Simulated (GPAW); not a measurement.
Planning a run of GPAW 26.7.0 on KMgH3 (Pm-3m). The input:

```python
import json
import numpy as np
from gpaw.mpi import world
from gpaw.response.g0w0 import G0W0

gw = G0W0('full.gpw',
    filename='gw',
    kpts=[0, 4, 9],
    bands=(9, 13),
    ecut=120,
    nbands=194,
    integrate_gamma='WS',
    frequencies={'type': 'nonlinear', 'domega0': 0.1, 'omega2': 15.0},
    eta=0.1,
    nblocksmax=True)
gw.calculate()
res = {mode: {k: v for k, v in r.items() if k != 'sigma_eskwn'}
       for mode, r in gw.all_results.items()}

if world.rank == 0:
    with open('result.json', 'w') as f:
        json.dump(res, f, default=lambda x: x.tolist())
```

```sh
mpirun -n 4 gpaw python run.py
```

The stored states that it reads are on a 4×4×4 mesh. It takes space group Pm-3m (No. 221, cubic). Conventional cell: a = 4.025 Å, b = 4.025 Å, c = 4.025 Å, α = 90.00°, β = 90.00°, γ = 90.00°. K has 12 H at 2.85 Å nearest. Nearest to Mg lie 6 H at 2.01 Å. Nearest to H lie 2 Mg at 2.01 Å and 8 H at 2.85 Å and 4 K at 2.85 Å. Farther neighbours are not listed.

**Question.** How long will it take on 4 MPI ranks of Arm Neoverse V1, shared host, and how much memory?

It took 2.7 min; on shared hardware allow 82 s to 5.5 min. Peak host memory was 1.9 GiB.

The screening grows as filled bands × empty bands × pairs of k points, times the square of the screening basis for the matrix.

[Paths, hosts, dates, memory and timing lines, banners, echoed tables and standing remarks are left out of the program output.]

[Logs are printed without paths, hosts, clocks, repeated set-up lines and the standing remarks that a program may print on its own settings, such as how far it seeks lower states.]

[Runs of the session that timed out or met a known fault of the program may be left out.]

[Hosts, paths, dates, database ids (printed as entryN), source tags and the programs' standing remarks are cut or masked in the printed files.]
